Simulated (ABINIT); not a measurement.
# KIO3 (R3): G0W0 with ABINIT, start to end, part 3 of 3

How does a plane-wave GW calculation on KIO3 (R3) run from the first input to the gap?

ABINIT 10.8.3; PBEsol and many-body steps on it, plane waves. Known limits of the many-body steps: not at the basis limit; no spin-orbit coupling; coarse k mesh.

So far. Step 3 (Bands along the symmetry lines): The gap is 2.457 eV, as in the run before at this level. Step 4 (Empty states on the mesh, 2×2×2 mesh, 84 bands): On this mesh the gap is 2.457 eV.

## 5. Screening, 2×2×2 mesh, 78 bands, screening to 106.1 eV

The RPA dielectric matrix is built and inverted for each q.

This step: RPA screening on PBEsol, plane waves, norm-conserving pseudopotentials.

run.abi reads:

```
acell 3*1.0 Angstrom
rprim 
  3.155098949409 1.821597227778 2.678999402088
  -3.155098949409 1.821597227778 2.678999402088
  0.000000000000 -3.643194455506 2.678999402123
ntypat 3
znucl 19 53 8
natom 5
typat 1 2 3 3 3
xred 
  0.505789000000 0.505789000000 0.505789000000
  0.004742000000 0.004742000000 0.004742000000
  0.599984000000 0.035378000000 0.057337000000
  0.035378000000 0.057337000000 0.599984000000
  0.057337000000 0.599984000000 0.035378000000
pp_dirpath "pseudos"
pseudos "K.upf, I.upf, O.upf"
ecut 36
ngkpt 2 2 2
nshiftk 1
shiftk 0 0 0
kptopt 1
chksymbreak 0
istwfk *1
occopt 1
irdwfk 1
optdriver 3
nband 78
ecuteps 3.9
inclvkb 2
awtr 1
symchi 1
indata_prefix "in"
outdata_prefix "out"
tmpdata_prefix "tmp"
```

On the command line:

```sh
> OMP_NUM_THREADS=1 mpirun -n 4 abinit run.abi > log
```

Numbers of over 12 decimals in the logs are rounded to 6 here.

The program printed:

```text
.Version 10.8.3 of ABINIT. v10.8.2 released Aug 2026.

 Symmetries : space group R3 (#146); Bravais hR (rhombohedral)
[... echo of the input left out ...]
== DATASET  1 ==================================================================
-   mpi_nproc: 4, omp_nthreads: 1 (-1 if OMP is not activated)

--- !DatasetInfo
iteration_state: {dtset: 1, }
dimensions: {natom: 5, nkpt: 4, mband: 78, nsppol: 1, nspinor: 1, nspden: 1, mpw: 6433, }
cutoff_energies: {ecut:  36.0, pawecutdg:  -1.0, }
electrons: {nelect:   3.40000000E+01, charge:   0.00000000E+00, occopt:   1.00000000E+00, tsmear:   1.00000000E-02, }

 SCREENING: Calculation of the susceptibility and dielectric matrices

 Based on a program developped by R.W. Godby, V. Olevano, G. Onida, and L. Reining.
 Incorporated in ABINIT by V. Olevano, G.-M. Rignanese, and M. Torrent.
.Using double precision arithmetic ; gwpc =  8

[... cell and pseudopotentials left out ...]
--------------------------------------------------------------------------------

 ==== K-mesh for the wavefunctions ====
 Number of points in the irreducible wedge :     4
[... list of points left out ...]
 Together with  3 symmetry operations and time-reversal symmetry
 yields     8 points in the full Brillouin Zone.

 ==== Q-mesh for the screening function ====
 Number of points in the irreducible wedge :     4
[... list of points left out ...]
 Together with  3 symmetry operations and time-reversal symmetry
 yields     8 points in the full Brillouin Zone.

 setmesh: FFT mesh size selected  =    32x   32x   32
          total number of points  =        32768

 vcoul_init : cutoff-mode = AUXILIARY_FUNCTION
 q-points for optical limit:   1
     1)      0.000010    0.000020    0.000030

- screening: taking advantage of time-reversal symmetry
- Maximum band index for partially occupied states nbvw = 17
- Remaining bands to be divided among processors   nbcw = 61
- Number of bands treated by each node ~15

 Number of electrons calculated from density =   34.0000; Expected =   34.0000
 average of density, n =  0.054537
 r_s =    1.6358
 omega_plasma =   22.5269 [eV]

 calculating chi0 at frequencies [eV] :
  1    0.000000E+00    0.000000E+00
  2    0.000000E+00    2.252694E+01

--------------------------------------------------------------------------------
  q-point number  1        q = ( 0.000000, 0.000000, 0.000000) [r.l.u.]
--------------------------------------------------------------------------------
[... chi0 elements left out ...]
 For q-point:  0.000010 0.000020 0.000030
  dielectric constant =   4.2863
  dielectric constant without local fields =   5.0708

  Average fulfillment of the sum rule on Im[epsilon] for q-point    1 :     48.96  [%]
[... wings left out ...]
  q-point number  2        q = ( 0.500000, 0.000000, 0.000000) [r.l.u.]
--------------------------------------------------------------------------------
[... chi0 elements left out ...]
  Average fulfillment of the sum rule on Im[epsilon] for q-point    2 :     57.90  [%]

 [... 2 further q-points ...]
```

Wall time 11 s (4 MPI ranks of Arm Neoverse V1, shared host); peak memory 0.71 GiB; 44 s of CPU time.

Numbers from this step:

```
ε∞ with local fields, on this mesh, along the program's q direction : 4.286
the same without local fields                                       : 5.071
plasma frequency                                                    : 22.53 eV
plane waves in the screening matrix                                 : 251
```

Local fields lower ε∞ by 15 %. On a Γ-centred mesh this coarse the value itself is usually too large, while a short band sum pulls it down.

## 6. Self-energy, 2×2×2 mesh, 78 bands, screening to 106.1 eV

The self-energy is evaluated for the states that the input lists, and the levels follow from it, in one-shot runs by the linearised quasiparticle equation.

This step: G0W0 on PBEsol, plane waves, norm-conserving pseudopotentials.

Edit run.abi of step 5 so:

```diff
@@ -26,8 +26,17 @@
 irdwfk 1
-optdriver 3
+optdriver 4
 nband 78
+gwcalctyp 0
+ecutsigx 36
+symsigma 1
+nkptgw 2
+kptgw 
+  0.5000000000 0.5000000000 0.5000000000
+  0.0000000000 0.0000000000 0.0000000000
+bdgw 
+  16 19
+  15 20
 ecuteps 3.9
-inclvkb 2
-awtr 1
-symchi 1
+irdscr 1
+ppmodel 1
 indata_prefix "in"
```

The program printed:

```text
.Version 10.8.3 of ABINIT. v10.8.2 released Aug 2026.

 Symmetries : space group R3 (#146); Bravais hR (rhombohedral)
[... echo of the input left out ...]
== DATASET  1 ==================================================================
-   mpi_nproc: 4, omp_nthreads: 1 (-1 if OMP is not activated)

--- !DatasetInfo
iteration_state: {dtset: 1, }
dimensions: {natom: 5, nkpt: 4, mband: 78, nsppol: 1, nspinor: 1, nspden: 1, mpw: 6433, }
cutoff_energies: {ecut:  36.0, pawecutdg:  -1.0, }
electrons: {nelect:   3.40000000E+01, charge:   0.00000000E+00, occopt:   1.00000000E+00, tsmear:   1.00000000E-02, }

 SIGMA: Calculation of the GW corrections

 Based on a program developped by R.W. Godby, V. Olevano, G. Onida, and L. Reining.
 Incorporated in ABINIT by V. Olevano, G.-M. Rignanese, and M. Torrent.
.Using double precision arithmetic ; gwpc =  8

[... cell and pseudopotentials left out ...]
--------------------------------------------------------------------------------

 ==== K-mesh for the wavefunctions ====
 Number of points in the irreducible wedge :     4
[... list of points left out ...]
 Together with  3 symmetry operations and time-reversal symmetry
 yields     8 points in the full Brillouin Zone.

 ==== Q-mesh for screening function ====
 Number of points in the irreducible wedge :     4
[... list of points left out ...]
 Together with  3 symmetry operations and time-reversal symmetry
 yields     8 points in the full Brillouin Zone.

 vcoul_init : cutoff-mode = AUXILIARY_FUNCTION
 q-points for optical limit:   1
     1)      0.000010    0.000020    0.000030
 setmesh: FFT mesh size selected  =    48x   48x   48
          total number of points  =       110592

 Number of electrons calculated from density =   34.0000; Expected =   34.0000
 average of density, n =  0.054537
 r_s =    1.6358
 omega_plasma =   22.5269 [eV]

 === KS Band Gaps ===
  >>>> For spin  1
   Minimum direct gap =   2.4574 [eV], located at k-point      :   0.5000  0.5000  0.5000
   Fundamental gap    =   2.4574 [eV], Top of valence bands at :   0.5000  0.5000  0.5000
                                       Bottom of conduction at :   0.5000  0.5000  0.5000
 SIGMA fundamental parameters:
 PLASMON POLE MODEL  1
 number of plane-waves for SigmaX                 6433
 number of plane-waves for SigmaC and W            251
 number of plane-waves for wavefunctions          6433
 number of bands                                    78
 number of independent spin polarizations            1
 number of spinorial components                      1
 number of k-points in IBZ                           4
 number of q-points in IBZ                           4
 number of symmetry operations                       3
 number of k-points in BZ                            8
 number of q-points in BZ                            8
 number of frequencies for dSigma/dE                 9
 frequency step for dSigma/dE [eV]                0.25
 number of omega for Sigma on real axis              0
 max omega for Sigma on real axis  [eV]           0.00
 zcut for avoiding poles [eV]                     0.10

 EPSILON^-1 parameters (SCR file):
 dimension of the eps^-1 matrix on file            251
 dimension of the eps^-1 matrix used               251
 number of plane-waves for wavefunctions          6433
 number of bands                                    78
 number of q-points in IBZ                           4
 number of frequencies                               2
 number of real frequencies                          1
 number of imag frequencies                          1

 matrix elements of self-energy operator (all in [eV])

 Perturbative Calculation

--- !SelfEnergy_ee
iteration_state: {dtset: 1, }
kpoint     : [   0.500,    0.500,    0.500, ]
spin       : 1
KS_gap     :    2.457
QP_gap     :    4.195
Delta_QP_KS:    1.738
data: !SigmaeeData |
     Band     E0 <VxcDFT>   SigX SigC(E0)      Z dSigC/dE  Sig(E)    E-E0       E
       16   1.318 -19.348 -24.620   4.984   0.756  -0.323 -19.566  -0.218   1.100
       17   1.914 -16.956 -20.562   3.248   0.786  -0.273 -17.236  -0.281   1.633
       18   4.371 -13.616  -9.527  -2.292   0.811  -0.233 -12.159   1.457   5.828
       19   4.371 -13.616  -9.527  -2.292   0.811  -0.233 -12.159   1.457   5.828

--- !SelfEnergy_ee
iteration_state: {dtset: 1, }
kpoint     : [   0.000,    0.000,    0.000, ]
spin       : 1
KS_gap     :    5.973
QP_gap     :    7.273
Delta_QP_KS:    1.301
data: !SigmaeeData |
     Band     E0 <VxcDFT>   SigX SigC(E0)      Z dSigC/dE  Sig(E)    E-E0       E
       15   0.613 -18.621 -23.990   4.932   0.756  -0.323 -18.951  -0.330   0.283
       16   0.613 -18.621 -23.990   4.932   0.756  -0.323 -18.951  -0.330   0.283
       17   0.870 -18.685 -24.138   5.048   0.755  -0.325 -18.991  -0.306   0.564
       18   6.843  -9.380  -5.052  -3.148   0.843  -0.186  -8.385   0.995   7.837
       19   8.373 -16.604 -10.953  -3.044   0.787  -0.271 -14.553   2.050  10.424
       20   8.373 -16.604 -10.953  -3.044   0.787  -0.271 -14.553   2.050  10.424

== END DATASET(S) ==============================================================
================================================================================

 -outvars: echo values of variables after computation  --------
           etotal      0.0000000000E+00
            nband          78
             nkpt           4
          spgroup         146
 [... the other variables as echoed above ...]

 Calculation completed.
```

It took 6.1 s on 4 MPI ranks; peak memory 0.55 GiB; 24 s of CPU time.

Numbers from this step:

* G0W0 gap on the points computed: 4.195 eV
* starting gap on the mesh: 2.457 eV
* k of the valence top: 0.5, 0.5, 0.5
* k of the conduction bottom: 0.5, 0.5, 0.5
* Z at the valence top: 0.786
* Z at the conduction bottom: 0.811
* least direct G0W0 gap on the computed points: 4.195 eV

The gap on the mesh goes from 2.46 eV to 4.20 eV, a correction of +1.74 eV.

Limits: finite bands, cutoff and mesh; no spin-orbit coupling; coarse k mesh. v1 is the top filled band, c1 the lowest empty one. The levels before and after the correction (eV, zero at the valence-band top of each column):

|  | conduction bottom | valence top |
| --- | --- | --- |
| Kohn-Sham | 2.46 | 0.00 |
| G0W0 | 4.20 | 0.00 |

|  | level | energy (eV) |
| --- | --- | --- |
| Kohn-Sham | (0.5 0.5 0.5) v2 | -0.595 |
| Kohn-Sham | (0.5 0.5 0.5) v1 | 0.000 |
| Kohn-Sham | (0.5 0.5 0.5) c1-c2 | 2.457 |
| G0W0 | (0.5 0.5 0.5) v2 | -0.533 |
| G0W0 | (0.5 0.5 0.5) v1 | 0.000 |
| G0W0 | (0.5 0.5 0.5) c1-c2 | 4.195 |

## 7. Where the time went

Times are wall times on 4 MPI ranks of Arm Neoverse V1, shared host, good to a factor of about two.

| step | time | share | memory (GiB) |
| --- | --- | --- | --- |
| ground state | 30 s | 23 % | 0.36 |
| bands along the symmetry lines | 63 s | 49 % | 0.41 |
| empty states on the mesh | 20 s | 15 % | 0.33 |
| screening | 11 s | 8 % | 0.71 |
| self-energy | 6.1 s | 5 % | 0.55 |

## 8. What came out

* PBEsol gap: 2.46 eV, direct
* G0W0 gap on the mesh: 4.20 eV
* GW settings: 2×2×2 mesh, 78 bands, screening to 106.1 eV, Godby-Needs plasmon pole
* known limits: not at the basis limit; no spin-orbit coupling; coarse k mesh

What this shows: G0W0 moves the gap on the mesh from 2.46 eV to 4.20 eV (+1.74 eV), with Z of 0.79 and 0.81 at the edges. Local fields lower the RPA ε∞ on this mesh from 5.07 to 4.29; a Γ-centred mesh this coarse tends to raise both, most where the direct gap is narrow, while a short band sum lowers them. Only 2 of the mesh's irreducible points were corrected, so a valley elsewhere could overtake. The dearest step here is «bands along the symmetry lines». Bands and cutoff are finite, so the gap is not at the basis limit. The miss can reach some tenths of an eV and take either sign; the mesh is an error of its own. In the G0W0 run levels were corrected at 2 k points alone, so a gap called «on the mesh» is the least over those, and an edge elsewhere would be missed. The 2×2×2 mesh is coarse for this cell, which bears on the long-range parts of exchange and screening. The many-body steps are scalar-relativistic: spin-orbit coupling is not in them.

[Paths, hosts, dates, memory and timing lines, banners, echoed tables and standing remarks are left out of the program output.]

[Logs are printed without paths, hosts, clocks, repeated set-up lines and the standing remarks that a program may print on its own settings, such as how far it seeks lower states.]

[Runs of the session that timed out or met a known fault of the program may be left out.]

[Hosts, paths, dates, database ids (printed as entryN), source tags and the programs' standing remarks are cut or masked in the printed files.]

[G0W0 gaps are taken among the corrected bands and points alone; a level outside them can change the order at an edge.]

[Where the unnamed code stands beside ABINIT at settings called matched, ABINIT's density can come from a denser mesh and the files from another edition; pairs whose starting gaps differed by over 0.03 eV were left out, so agreement reads better than it is.]
